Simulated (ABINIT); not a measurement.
# BP (P6_3mc): G0W0 with ABINIT, start to end

How does a plane-wave GW calculation on BP (P6_3mc) run from the first input to the gap?

Program: ABINIT 10.8.3. Level of theory: LDA and many-body steps on it, plane waves. Results are calculated unless marked as measured.

Most raw output is cut from this account.

## 1. The starting structure

It takes space group P6_3mc (No. 186, hexagonal). The conventional cell has a = 3.188 Å, b = 3.188 Å, c = 5.290 Å, α = 90.00°, β = 90.00°, γ = 120.00°. Nearest to B lie 4 P at 1.96 to 1.98 Å. Nearest to P lie 4 B at 1.96 to 1.98 Å. Farther neighbours are not listed.

The cell and positions are those that the Materials Project relaxed with its own functionals (PBE, PBE+U or r2SCAN), kept fixed. This is not the form that BP usually takes at ambient conditions.

## 2. Ground state

This step: ABINIT 10.8.3; DFT, LDA, plane waves, norm-conserving pseudopotentials.

The ground-state density comes first.

run.abi

```
acell 3*1.0 Angstrom
rprim 
  3.188315636131 0.000000000018 0.000000000000
  -1.594157818081 2.761162336164 0.000000000000
  0.000000000000 0.000000000000 5.290073530000
ntypat 2
znucl 5 15
natom 4
typat 1 1 2 2
xred 
  0.666666666667 0.333333333333 0.500407340000
  0.333333333333 0.666666666667 0.000407340000
  0.666666666667 0.333333333333 0.874592660000
  0.333333333333 0.666666666667 0.374592660000
pp_dirpath "pseudos"
pseudos "B.upf, P.upf"
ecut 34
ngkpt 6 6 4
nshiftk 1
shiftk 0 0 0
kptopt 1
chksymbreak 0
nband 14
occopt 1
tolvrs 1e-10
nstep 60
prtwf 0
optforces 0
optstress 0
indata_prefix "in"
outdata_prefix "out"
tmpdata_prefix "tmp"
```

Run with:

```
$ OMP_NUM_THREADS=1 mpirun -n 4 abinit run.abi > log
```

Wall time 5.7 s (4 MPI ranks of Arm Neoverse V2, shared host); peak memory 0.28 GiB.

Numbers from this step:

| Item | Value |
| --- | --- |
| total energy | -541.2021 eV |
| gap | 0.9249 eV |
| k of the valence top | 0, 0, 0 |
| k of the conduction bottom | 0.3333, 0.3333, 0 |
| least direct gap | 2.730 eV |

The gap is indirect, with the least direct gap 1.80 eV higher.

## 3. Bands along the symmetry lines

Levels along a band path, at the cheap level, show where the edges lie and whether the meshes to come will hold them.

run.abi

```
acell 3*1.0 Angstrom
rprim 
  3.188315636131 0.000000000018 0.000000000000
  -1.594157818081 2.761162336164 0.000000000000
  0.000000000000 0.000000000000 5.290073530000
ntypat 2
znucl 5 15
natom 4
typat 1 1 2 2
xred 
  0.666666666667 0.333333333333 0.500407340000
  0.333333333333 0.666666666667 0.000407340000
  0.666666666667 0.333333333333 0.874592660000
  0.333333333333 0.666666666667 0.374592660000
pp_dirpath "pseudos"
pseudos "B.upf, P.upf"
ecut 34
iscf -2
irdden 1
kptopt 0
nkpt 75
kpt 
  0.00000000 0.00000000 0.00000000
  0.06250000 0.00000000 0.00000000
  0.12500000 0.00000000 0.00000000
  0.18750000 0.00000000 0.00000000
  0.25000000 0.00000000 0.00000000
  0.31250000 0.00000000 0.00000000
  0.37500000 0.00000000 0.00000000
  0.43750000 0.00000000 0.00000000
  0.50000000 0.00000000 0.00000000
  0.47916667 0.04166667 0.00000000
  0.45833333 0.08333333 0.00000000
  0.43750000 0.12500000 0.00000000
  0.41666666 0.16666666 0.00000000
  0.39583333 0.20833333 0.00000000
  0.37500000 0.25000000 0.00000000
  0.35416666 0.29166666 0.00000000
  0.33333333 0.33333333 0.00000000
  0.29166666 0.29166666 0.00000000
  0.25000000 0.25000000 0.00000000
  0.20833333 0.20833333 0.00000000
  0.16666666 0.16666666 0.00000000
  0.12500000 0.12500000 0.00000000
  0.08333333 0.08333333 0.00000000
  0.04166667 0.04166667 0.00000000
  0.00000000 0.00000000 0.00000000
  0.00000000 0.00000000 0.06250000
  0.00000000 0.00000000 0.12500000
  0.00000000 0.00000000 0.18750000
  0.00000000 0.00000000 0.25000000
  0.00000000 0.00000000 0.31250000
  0.00000000 0.00000000 0.37500000
  0.00000000 0.00000000 0.43750000
  0.00000000 0.00000000 0.50000000
  0.06250000 0.00000000 0.50000000
  0.12500000 0.00000000 0.50000000
  0.18750000 0.00000000 0.50000000
  0.25000000 0.00000000 0.50000000
  0.31250000 0.00000000 0.50000000
  0.37500000 0.00000000 0.50000000
  0.43750000 0.00000000 0.50000000
  0.50000000 0.00000000 0.50000000
  0.47916667 0.04166667 0.50000000
  0.45833333 0.08333333 0.50000000
  0.43750000 0.12500000 0.50000000
  0.41666666 0.16666666 0.50000000
  0.39583333 0.20833333 0.50000000
  0.37500000 0.25000000 0.50000000
  0.35416666 0.29166666 0.50000000
  0.33333333 0.33333333 0.50000000
  0.29166666 0.29166666 0.50000000
  0.25000000 0.25000000 0.50000000
  0.20833333 0.20833333 0.50000000
  0.16666666 0.16666666 0.50000000
  0.12500000 0.12500000 0.50000000
  0.08333333 0.08333333 0.50000000
  0.04166667 0.04166667 0.50000000
  0.00000000 0.00000000 0.50000000
  0.50000000 0.00000000 0.50000000
  0.50000000 0.00000000 0.43750000
  0.50000000 0.00000000 0.37500000
  0.50000000 0.00000000 0.31250000
  0.50000000 0.00000000 0.25000000
  0.50000000 0.00000000 0.18750000
  0.50000000 0.00000000 0.12500000
  0.50000000 0.00000000 0.06250000
  0.50000000 -0.00000000 0.00000000
  0.33333333 0.33333333 0.50000000
  0.33333333 0.33333333 0.43750000
  0.33333333 0.33333333 0.37500000
  0.33333333 0.33333333 0.31250000
  0.33333333 0.33333333 0.25000000
  0.33333333 0.33333333 0.18750000
  0.33333333 0.33333333 0.12500000
  0.33333333 0.33333333 0.06250000
  0.33333333 0.33333333 0.00000000
istwfk *1
nband 15
nbdbuf 2
tolwfr 1e-08
nstep 40
prtwf 0
prtvol 0
indata_prefix "in"
outdata_prefix "out"
tmpdata_prefix "tmp"
```

It took 9.1 s on 4 MPI ranks; peak memory 0.29 GiB; 36 s of CPU time.

Numbers from this step:

| Property | Result |
| --- | --- |
| gap | 0.9249 eV |
| k of the valence top | 0, 0, 0 |
| k of the conduction bottom | 0.3333, 0.3333, 0 |
| least direct gap | 2.730 eV |

The gap is 0.925 eV, as in the run before at this level.

The electronic bands at the labelled points (eV, zero at the top of the highest filled band; v1 is the highest filled band, c1 the lowest empty one):

| point | v4 | v3 | v2 | v1 | c1 | c2 | c3 | c4 |
| --- | --- | --- | --- | --- | --- | --- | --- | --- |
| Γ | -2.11 | -0.44 | 0.00 | 0.00 | 2.73 | 2.73 | 3.17 | 3.21 |
| halfway | -3.52 | -3.48 | -1.87 | -1.25 | 1.88 | 3.98 | 4.36 | 5.23 |
| M | -6.41 | -4.34 | -4.25 | -2.06 | 1.13 | 3.70 | 4.45 | 4.66 |
| halfway | -6.44 | -5.60 | -4.34 | -3.50 | 1.91 | 3.56 | 6.00 | 6.71 |
| K | -7.30 | -5.02 | -5.02 | -4.81 | 0.92 | 7.27 | 7.27 | 7.59 |
| halfway | -4.80 | -3.82 | -2.25 | -2.10 | 3.06 | 3.73 | 4.53 | 5.26 |
| Γ | -2.11 | -0.44 | 0.00 | 0.00 | 2.73 | 2.73 | 3.17 | 3.21 |
| halfway | -1.89 | -1.89 | -0.47 | -0.47 | 3.18 | 3.18 | 3.35 | 3.73 |
| A | -1.28 | -1.28 | -1.28 | -1.28 | 3.67 | 3.67 | 4.13 | 4.13 |
| halfway | -4.04 | -4.04 | -2.60 | -2.60 | 2.58 | 2.58 | 5.24 | 5.24 |
| L | -3.44 | -3.44 | -3.32 | -3.32 | 2.12 | 2.12 | 2.67 | 2.67 |
| halfway | -5.17 | -5.17 | -3.02 | -3.02 | 2.82 | 2.82 | 4.35 | 4.35 |
| H | -6.50 | -6.50 | -2.85 | -2.85 | 3.13 | 3.13 | 4.78 | 4.78 |
| halfway | -3.97 | -3.97 | -3.63 | -3.63 | 3.77 | 3.77 | 4.96 | 4.96 |
| A | -1.28 | -1.28 | -1.28 | -1.28 | 3.67 | 3.67 | 4.13 | 4.13 |
| jump to L | -3.44 | -3.44 | -3.32 | -3.32 | 2.12 | 2.12 | 2.67 | 2.67 |
| halfway | -5.13 | -4.11 | -3.36 | -2.56 | 1.40 | 2.55 | 3.57 | 5.18 |
| M | -6.41 | -4.34 | -4.25 | -2.06 | 1.13 | 3.70 | 4.45 | 4.66 |
| jump to H | -6.50 | -6.50 | -2.85 | -2.85 | 3.13 | 3.13 | 4.78 | 4.78 |
| halfway | -7.26 | -5.45 | -3.90 | -3.90 | 2.12 | 4.71 | 4.71 | 7.23 |
| K | -7.30 | -5.02 | -5.02 | -4.81 | 0.92 | 7.27 | 7.27 | 7.59 |

## 4. Empty states on the mesh, 3×3×2 mesh, 55 bands

The sums over transitions need many empty states on a uniform mesh; this step solves for them.

run.abi

```
acell 3*1.0 Angstrom
rprim 
  3.188315636131 0.000000000018 0.000000000000
  -1.594157818081 2.761162336164 0.000000000000
  0.000000000000 0.000000000000 5.290073530000
ntypat 2
znucl 5 15
natom 4
typat 1 1 2 2
xred 
  0.666666666667 0.333333333333 0.500407340000
  0.333333333333 0.666666666667 0.000407340000
  0.666666666667 0.333333333333 0.874592660000
  0.333333333333 0.666666666667 0.374592660000
pp_dirpath "pseudos"
pseudos "B.upf, P.upf"
ecut 34
ngkpt 3 3 2
nshiftk 1
shiftk 0 0 0
kptopt 1
chksymbreak 0
iscf -2
irdden 1
istwfk *1
nband 55
nbdbuf 4
tolwfr 1e-09
nstep 60
prtvol 0
indata_prefix "in"
outdata_prefix "out"
tmpdata_prefix "tmp"
```

It took 6.3 s on 4 MPI ranks; peak memory 0.26 GiB.

Numbers from this step:

```
gap                                                           : 0.9249 eV
k of the valence top                                          : 0, 0, 0
k of the conduction bottom                                    : 0.3333, 0.3333, 0
least direct gap                                              : 2.730 eV
k points computed                                             : 6
lowest point of the top converged band, above the valence top : 40.50 eV
```

On this mesh the gap is 0.925 eV.

## 5. Screening, 3×3×2 mesh, 51 bands, screening to 106.1 eV

The RPA dielectric matrix is built and inverted for each q.

This step: RPA screening on LDA, plane waves, norm-conserving pseudopotentials.

run.abi: that of step 4 with these lines changed.

```diff
@@ -22,10 +22,11 @@
 chksymbreak 0
-iscf -2
-irdden 1
 istwfk *1
-nband 55
-nbdbuf 4
-tolwfr 1e-09
-nstep 60
-prtvol 0
+occopt 1
+irdwfk 1
+optdriver 3
+nband 51
+ecuteps 3.9
+inclvkb 2
+awtr 1
+symchi 1
 indata_prefix "in"
```

Elapsed: 3.3 s, on 4 MPI ranks; peak memory 0.38 GiB.

This step gave:

* ε∞ with local fields, on this mesh, along the program's q direction: 12.93
* the same without local fields: 14.28
* plasma frequency: 21.77 eV
* plane waves in the screening matrix: 123

Local fields lower ε∞ by 10 %. On a Γ-centred mesh this coarse the value itself is usually too large, while a short band sum pulls it down.

## 6. Self-energy, 3×3×2 mesh, 51 bands, screening to 106.1 eV

The self-energy is evaluated for the states that the input lists, and the levels follow from it, in one-shot runs by the linearised quasiparticle equation.

This step: G0W0 on LDA, plane waves, norm-conserving pseudopotentials.

run.abi: that of step 5 with these lines changed.

```diff
@@ -25,8 +25,17 @@
 irdwfk 1
-optdriver 3
+optdriver 4
 nband 51
+gwcalctyp 0
+ecutsigx 34
+symsigma 1
+nkptgw 2
+kptgw 
+  0.0000000000 0.0000000000 0.0000000000
+  0.3333333333 0.3333333333 0.0000000000
+bdgw 
+  7 10
+  6 11
 ecuteps 3.9
-inclvkb 2
-awtr 1
-symchi 1
+irdscr 1
+ppmodel 1
 indata_prefix "in"
```

Elapsed: 2.6 s, on 4 MPI ranks; peak memory 0.1 GiB; 9.9 s of CPU time.

This step gave:

```yaml
g0w0_gap_on_the_points_computed: 1.612 eV
starting_gap_on_the_mesh: 0.9249 eV
k_of_the_valence_top: 0, 0, 0
k_of_the_conduction_bottom: 0.3333, 0.3333, 0
z_at_the_valence_top: 0.797
z_at_the_conduction_bottom: 0.818
least_direct_g0w0_gap_on_the_computed_points: 3.541 eV
```

The gap on the mesh goes from 0.92 eV to 1.61 eV, a correction of +0.69 eV.

Limits: finite bands, cutoff and mesh; coarse k mesh. v1 is the top filled band, c1 the lowest empty one. The levels before and after the correction (eV, zero at the valence-band top of each column):

|  | conduction bottom | valence top |
| --- | --- | --- |
| Kohn-Sham | 0.92 | 0.00 |
| G0W0 | 1.61 | 0.00 |

|  | level | energy (eV) |
| --- | --- | --- |
| Kohn-Sham | Γ v2-v1 | 0.000 |
| Kohn-Sham | Γ c1-c2 | 2.730 |
| Kohn-Sham | (0.333 0.333 0) v3-v2 | -5.023 |
| Kohn-Sham | (0.333 0.333 0) v1 | -4.813 |
| Kohn-Sham | (0.333 0.333 0) c1 | 0.925 |
| Kohn-Sham | (0.333 0.333 0) c2-c3 | 7.272 |
| G0W0 | Γ v2-v1 | 0.000 |
| G0W0 | Γ c1-c2 | 3.541 |
| G0W0 | (0.333 0.333 0) v3-v2 | -5.203 |
| G0W0 | (0.333 0.333 0) v1 | -5.023 |
| G0W0 | (0.333 0.333 0) c1 | 1.612 |
| G0W0 | (0.333 0.333 0) c2-c3 | 8.323 |

## 7. Where the time went

Times are wall times on 4 MPI ranks of Arm Neoverse V2, shared host, good to a factor of about two.

| step | time | share | memory (GiB) |
| --- | --- | --- | --- |
| ground state | 5.7 s | 21 % | 0.28 |
| bands along the symmetry lines | 9.1 s | 34 % | 0.29 |
| empty states on the mesh | 6.3 s | 23 % | 0.26 |
| screening | 3.3 s | 12 % | 0.38 |
| self-energy | 2.6 s | 10 % | 0.1 |

## 8. What came out

| Property | Result |
| --- | --- |
| LDA gap | 0.92 eV, indirect |
| G0W0 gap on the mesh | 1.61 eV |
| GW settings | 3×3×2 mesh, 51 bands, screening to 106.1 eV, Godby-Needs plasmon pole |
| known limits | not at the basis limit; coarse k mesh |

G0W0 moves the gap on the mesh from 0.92 eV to 1.61 eV (+0.69 eV), with Z of 0.80 and 0.82 at the edges. Local fields lower the RPA ε∞ on this mesh from 14.28 to 12.93; a Γ-centred mesh this coarse tends to raise both, most where the direct gap is narrow, while a short band sum lowers them. Only 2 of the mesh's irreducible points were corrected, so a valley elsewhere could overtake. Bands and cutoff are finite, so the gap is not at the basis limit. The miss can reach some tenths of an eV and take either sign; the mesh is an error of its own. In the G0W0 run levels were corrected at 2 k points alone, so a gap called «on the mesh» is the least over those, and an edge elsewhere would be missed. The 3×3×2 mesh is coarse for this cell, which bears on the long-range parts of exchange and screening.

[Paths, hosts, dates, memory and timing lines, banners, echoed tables and standing remarks are left out of the program output.]

[Logs are printed without paths, hosts, clocks, repeated set-up lines and the standing remarks that a program may print on its own settings, such as how far it seeks lower states.]

[Runs of the session that timed out or met a known fault of the program may be left out.]

[Hosts, paths, dates, database ids (printed as entryN), source tags and the programs' standing remarks are cut or masked in the printed files.]

[G0W0 gaps are taken among the corrected bands and points alone; a level outside them can change the order at an edge.]

[Where the unnamed code stands beside ABINIT at settings called matched, ABINIT's density can come from a denser mesh and the files from another edition; pairs whose starting gaps differed by over 0.03 eV were left out, so agreement reads better than it is.]
